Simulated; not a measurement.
**Hybrid functionals on glassy Ba4.1Hf30.6O65.3 (121 atoms)**

What does exact exchange change in glassy Ba4.1Hf30.6O65.3 (121 atoms)?

Method: Kohn-Sham DFT, PBE, PAW (set soft_2), plane waves.

**What experiment says.** The Hf-O bond length of an amorphous hafnium oxide film with 12% of Hf replaced by Ba, grown by pulsed laser deposition, was obtained by fitting Hf L3-edge EXAFS (“Structure-evolution-designed amorphous oxides for dielectric energy storage”, 2023, PMC10213053): nearest Hf–O distance 2.08 Å.

### Step 1. The starting structure

The cell holds 121 atoms: 5 Ba, 37 Hf and 79 O. Its edges and angles: a = 11.844 Å, b = 11.844 Å, c = 11.844 Å, α = 90.0°, β = 90.0°, γ = 90.0°. 121 atoms (5 Ba, 37 Zr, 79 O) placed at random at 5.15 g/cm³, melted at 4500 K for 20 ps at fixed volume with the Morse and Coulomb pair potential with partial charges (Pedone, Malavasi, Menziani, Cormack and Segre, J. Phys. Chem. B 110, 11780 (2006)). Quenched from 4500 K to 300 K at 20 K/ps and fixed volume, held 20 ps at zero pressure. Then Zr was replaced by Hf (the potential has no terms for the new elements, so the cell is a start for a DFT relaxation).

Limits known from the start: The quench rate of 20 K/ps is orders of magnitude faster than experiment, which tends to freeze in extra defects. The starting topology of bonds comes from the classical model, and needn't be the one that DFT or experiment would give. Sampling is at Γ alone, for a cell whose shortest periodic width is 12 Å. The levels lack spin–orbit coupling, which is large for the heavy elements here.

### Step 2. Plane-wave single point

This run is the reference for what follows, at a cutoff of 420 eV.

Contents of input.yaml:

```yaml
crystal:
  lattice:
    - [11.84387, 0.0, 0.0]
    - [0.0, 11.84387, 0.0]
    - [0.0, 0.0, 11.84387]
  atoms:
    - { symbol: Ba, position: [0.85, 0.82379, 0.66328] }
    - { symbol: Ba, position: [0.1396, 0.11506, 0.2547] }
    - { symbol: Ba, position: [0.17667, 0.49328, 0.90998] }
    - { symbol: Ba, position: [0.98661, 0.83064, 0.0707] }
    - { symbol: Ba, position: [0.29773, 0.07016, 0.62916] }
    - { symbol: Hf, position: [0.5816, 0.62602, 0.71347] }
    - { symbol: Hf, position: [0.58987, 0.88433, 0.49111] }
    - { symbol: Hf, position: [0.58168, 0.29778, 0.18738] }
    - { symbol: Hf, position: [0.13544, 0.83088, 0.7867] }
    - { symbol: Hf, position: [0.78082, 0.32914, 0.92716] }
    - { symbol: Hf, position: [0.3117, 0.34652, 0.14643] }
    - { symbol: Hf, position: [0.36565, 0.28867, 0.40798] }
    - { symbol: Hf, position: [0.51295, 0.48762, 0.00178] }
    - { symbol: Hf, position: [0.47963, 0.0109, 0.03522] }
    - { symbol: Hf, position: [0.66908, 0.78989, 0.92892] }
    - { symbol: Hf, position: [0.31833, 0.45957, 0.59974] }
    - { symbol: Hf, position: [0.06321, 0.57212, 0.18284] }
    - { symbol: Hf, position: [0.09283, 0.3846, 0.39725] }
    - { symbol: Hf, position: [0.76646, 0.09789, 0.13195] }
    - { symbol: Hf, position: [0.89167, 0.57307, 0.86896] }
    - { symbol: Hf, position: [0.32531, 0.74215, 0.57983] }
    - { symbol: Hf, position: [0.36555, 0.74959, 0.89959] }
    - { symbol: Hf, position: [0.04593, 0.28151, 0.76097] }
    - { symbol: Hf, position: [0.86596, 0.28501, 0.27936] }
    - { symbol: Hf, position: [0.54874, 0.74853, 0.20864] }
    - { symbol: Hf, position: [0.63448, 0.0772, 0.76209] }
    - { symbol: Hf, position: [0.36945, 0.26086, 0.8591] }
    - { symbol: Hf, position: [0.31707, 0.5976, 0.29773] }
    - { symbol: Hf, position: [0.86678, 0.97269, 0.35235] }
    - { symbol: Hf, position: [0.82156, 0.42554, 0.58493] }
    - { symbol: Hf, position: [0.94504, 0.13969, 0.55446] }
    - { symbol: Hf, position: [0.16656, 0.10992, 0.95096] }
    [... 83 atom lines left out ...]
    - { symbol: O, position: [0.23661, 0.50271, 0.15905] }
    - { symbol: O, position: [0.62433, 0.96555, 0.63536] }
    - { symbol: O, position: [0.21411, 0.60072, 0.59471] }
    - { symbol: O, position: [0.98803, 0.70527, 0.49589] }
    - { symbol: O, position: [0.98353, 0.88669, 0.83896] }
    - { symbol: O, position: [0.90264, 0.11174, 0.2476] }
kpoints:
  mp_grid: { grid: [1, 1, 1] }
hamiltonian:
  xc: pbe
scf:
  occupations: { method: fixed }
output:
  forces: true
  stress: true
  populations: true
  dos:
    method: { smearing: { sigma: 0.08 } }
    de: 0.1
    projected: { site_lists: { Ba: [Ba], Hf: [Hf], O: [O] } }
  eigenvalues: true
  write_density: true
  write_potential: true
  volumetric_format: npy
```

Command:

```console
dft run input.yaml --threads 6 --pin off --max-ram 102400MiB --backend cuda --events-out ev --progress --plain --runs-dir out
```

Numbers of over 12 decimals in the logs are rounded to 6 here.

What it wrote:

```text
Engine: dft, x86_64-unknown-linux-gnu
Pseudopotentials: kind: paw
Pseudopotential: Ba, paw, valence charge 10, recommended cutoff 420 eV (normal), Ba.paw
Pseudopotential: Hf, paw, valence charge 26, recommended cutoff 420 eV (normal), Hf.paw
Pseudopotential: O, paw, valence charge 6, recommended cutoff 420 eV (normal), O.paw
[... 5 lines on functional and potentials left out ...]
device memory: the entry about to start is reckoned to put 5.9 GiB on a device that reports 70.1 GiB free
GPU FFT provider: cuFFT
GPU libraries: cuBLAS 13.8.2, cuFFT 12.4.0, cuSOLVER 12.3.4
Crystal: 121 atoms, lattice volume = 1661.426 Å³
Basis set: ecut = 420 eV, 32423 PW (Γ), exchange–correlation on 160×160×160 points (8 copies of the dense FFT grid, shifted against one another)
Bands: 892, of which v1, the nominal top of the filled ones, is band 743 counted from 1 (742 counted from 0)
Symmetry: 1 space group operations
Space group: P1 (ITA 1), of the structure as read, at distance tolerance 1.2e-4 Å
k-points: 1
[... 7 lines on functional and potentials left out ...]
Initial density: superposition of atomic densities (neutral atoms: chi_scale 0, normalization atom), corrected by the library's trained network
Initial wavefunctions: pseudopotential atomic-orbital guess
GPU buffer pool allocated for 512000 grid points (all kernels)
GPU transforms: local potential and band sums: pruned to the plane-wave sphere, on 80×80×80
Functional: x = pbe(κ = 0.804, μ = 0.219515), c = pbe(β = 0.066725)
SCF iter   1: F=—  HF=-656461.675809 eV  |F-HF|=—  |Δ(HF+E_count)|=         —  Δρ=3.70e-3  dr2=2.63e-1  ethr=1.77e-3  ⟨swp⟩=4.0  Hψ=2720  notcnv=0  defer=147
preconditioner: auto → Resta (q_TF=auto, 2.678 Å⁻¹)  ε∞=4.9  [insulator: Δε(μ)=3.285 eV  Ē_g=17.311 eV  n_scr=514 (ndim 8)  ℏωp=34.2 eV  f_vac=0.099  ε∞_Penn≈4.9]
SCF iter   2: F=—  HF=-656461.647418 eV  |F-HF|=—  |Δ(HF+E_count)|=   2.84e-2  Δρ=1.88e-3  dr2=5.45e-2  ethr=1.77e-5  ⟨swp⟩=3.0  Hψ=1772  notcnv=0  defer=147
SCF iter   3: F=—  HF=-656461.655979 eV  |F-HF|=—  |Δ(HF+E_count)|=   8.56e-3  Δρ=8.19e-4  dr2=1.55e-2  ethr=3.67e-6  ⟨swp⟩=2.0  Hψ=1282  notcnv=0  defer=147
SCF iter   4: F=—  HF=-656461.648554 eV  |F-HF|=—  |Δ(HF+E_count)|=   7.43e-3  Δρ=2.52e-4  dr2=1.41e-3  ethr=1.04e-6  ⟨swp⟩=2.0  Hψ=1491  notcnv=0  defer=147
SCF iter   5: F=—  HF=-656461.649026 eV  |F-HF|=—  |Δ(HF+E_count)|=   4.72e-4  Δρ=1.48e-4  dr2=3.94e-4  ethr=9.47e-8  ⟨swp⟩=2.0  Hψ=1489  notcnv=0  defer=146
SCF iter   6: F=—  HF=-656461.648862 eV  |F-HF|=—  |Δ(HF+E_count)|=   1.64e-4  Δρ=4.56e-5  dr2=3.88e-5  ethr=2.65e-8  ⟨swp⟩=2.0  Hψ=1490  notcnv=0  defer=145
SCF iter   7: F=—  HF=-656461.657765 eV  |F-HF|=—  |Δ(HF+E_count)|=   8.90e-3  Δρ=3.13e-5  dr2=1.55e-5  ethr=2.61e-9  ⟨swp⟩=3.0  Hψ=1636  notcnv=0  defer=146
SCF iter   8: F=—  HF=-656461.657767 eV  |F-HF|=—  |Δ(HF+E_count)|=   1.44e-6  Δρ=1.13e-5  dr2=2.20e-6  ethr=1.05e-9  ⟨swp⟩=2.0  Hψ=1486  notcnv=0  defer=146
SCF iter   9: F=—  HF=-656461.657768 eV  |F-HF|=—  |Δ(HF+E_count)|=   9.84e-7  Δρ=3.74e-6  dr2=2.75e-7  ethr=1.48e-10  ⟨swp⟩=2.0  Hψ=1490  notcnv=0  defer=146
SCF iter  10: F=—  HF=-656461.657768 eV  |F-HF|=—  |Δ(HF+E_count)|=   1.81e-7  Δρ=3.06e-6  dr2=1.48e-7  ethr=6.73e-12  ⟨swp⟩=19.0  Hψ=9251  notcnv=0
SCF iter  11: F=-656461.657768 eV  HF=-656461.657768 eV  |F-HF|=3.03e-9  |Δ(HF+E_count)|=   9.78e-9  Δρ=1.02e-6  dr2=1.98e-8  ethr=6.73e-12  ⟨swp⟩=11.0  Hψ=9396  notcnv=0
SCF 1 converged in 11 iterations: F = -656461.657768 eV  dr2 = 1.98e-8
  greatest PAW one-centre occupation: 0.999 electrons in one spin orbital (limit 2), on the Hf atom at site 38 (counted from 0), in its partial waves of l = 0
SCF converged after 11 iterations
Free energy (F): -656461.657768 eV
Harris-Foulkes:  -656461.657768 eV  (|F-HF|=3.03e-9)
Internal energy: -656461.657768 eV  (E = F + TS)
E sigma→0 (E₀):  -656461.657768 eV
Fermi energy:    11.755884 eV
--- Per-component energies (eV) ---
  E_band       = -3719.962280
  E_kinetic    = 30168.138470
  E_local      = -278209.405896  (includes V_loc(G=0)·N_el)
  E_nonlocal   = -41923.058190
  E_hartree    = 127214.983248
  E_xc         = -17747.107949
  E_vxc        = -17932.447485  (∫ρ·V_xc dr)
  E_paw        = -294906.941595  (= ΣΔE_a)
  E_vpaw       = 49746.653596  (= ΣTr[D̂ρ^β])
  E_aug_tail   = 0.194171  (compensation charges beyond the density's cutoff)
  E_ewald      = -181058.460027
  E_smearing   = -0.000000  (= −TS)
  E_closure    = -0.000000  (closes the sum)
  Σ components = -656461.657768   (vs F -656461.657768, Δ=0.00e0)
--- Forces (eV/Å), atoms counted from 1 ---
  atom   1  Ba    -0.81203598     0.17945011    -0.29880437
  atom   2  Ba    -0.72743056     0.74791108     0.80594377
  atom   3  Ba     0.78018619     0.56820176    -0.11369218
  atom   4  Ba    -0.57827570     0.28634082    -0.25010788
  atom   5  Ba    -1.20879778     0.08185921     1.23450276
  atom   6  Hf     0.61660796     0.95655740    -0.90951137
  atom   7  Hf     2.27523678    -1.44588815     2.16705715
  atom   8  Hf    -0.96597328     0.48720111    -1.19985976
  atom   9  Hf     0.04241766     0.46980533     0.64633083
  atom  10  Hf    -0.11829317    -1.01401431     0.48877744
  atom  11  Hf    -1.28112088    -0.75667665     0.59967867
  atom  12  Hf     0.24251210     1.90005753     0.05442849
  atom  13  Hf     0.43993344     0.82905501    -0.19793588
  atom  14  Hf     0.60427758     0.74562672    -1.79164704
[...]
atom 120  O     -0.60572934     0.13823408     0.14530795
  atom 121  O      0.67804895     1.15907984     0.16764559
  max |Σ_I F_I| component: 7.51e-5 eV/Å
--- Stress (GPa, compression-positive) ---
       -1.664490       1.075798       0.008708
        1.075798      -3.425706       2.340261
        0.008708       2.340261      -3.597008
  P = ⅓ Tr σ = -2.8957 GPa (-28.957 kbar)
--- Band table (eV) ---
  k-point 0: bands = ["-50.2310", "-50.2153", "-49.8083", "-49.7843", [... 876 levels ...], "18.8466", "18.8518", "18.8905", "18.9529", "18.9781", "18.9986", "19.0424", "19.0635", "19.0894", "19.1174", "19.1386", "19.1872"]
--- Löwdin populations: 121 sites ---
  site symbol       q [e]
     0     Ba      8.1881
     1     Ba      8.1833
     2     Ba      8.1817
[...]
120      O      6.7040
  spilling = 0.003397 (of n_electrons = 1486.000000)
```

It took 5.5 s on 1 × NVIDIA H100 80GB HBM3 with 6 threads of AMD EPYC 7R13 (Zen 3), shared host; peak memory 1.4 GiB.

Reading the cycles: dr2 is the Hartree energy of the density residual (eV), the measure of convergence; HF is the Harris–Foulkes estimate of the energy, which meets the free energy F at convergence.

That memory is the host's; the program planned up to 5.9 GiB on the GPU.

Read from the output:

```
free energy                                      : -656461.6578 eV
free energy per atom                             : -5425.3030 eV/atom
SCF cycles                                       : 11
pressure                                         : -2.896 GPa
r.m.s. force component                           : 0.6479 eV/Å
longest force                                    : 3.459 eV/Å
Fermi energy                                     : 11.76 eV
gap (highest filled to lowest empty level) : 3.232 eV
spilling of the projection                       : 0.003397
```

The r.m.s. force component of 0.65 eV/Å and the pressure of -2.9 GPa set the scale for the differences below.

(Continued in part 2 of 4.)

[Logs are printed without paths, hosts, clocks, repeated set-up lines and the standing remarks that a program may print on its own settings, such as how far it seeks lower states.]

[Hosts, paths, dates, database ids (printed as entryN), source tags and the programs' standing remarks are cut or masked in the printed files.]
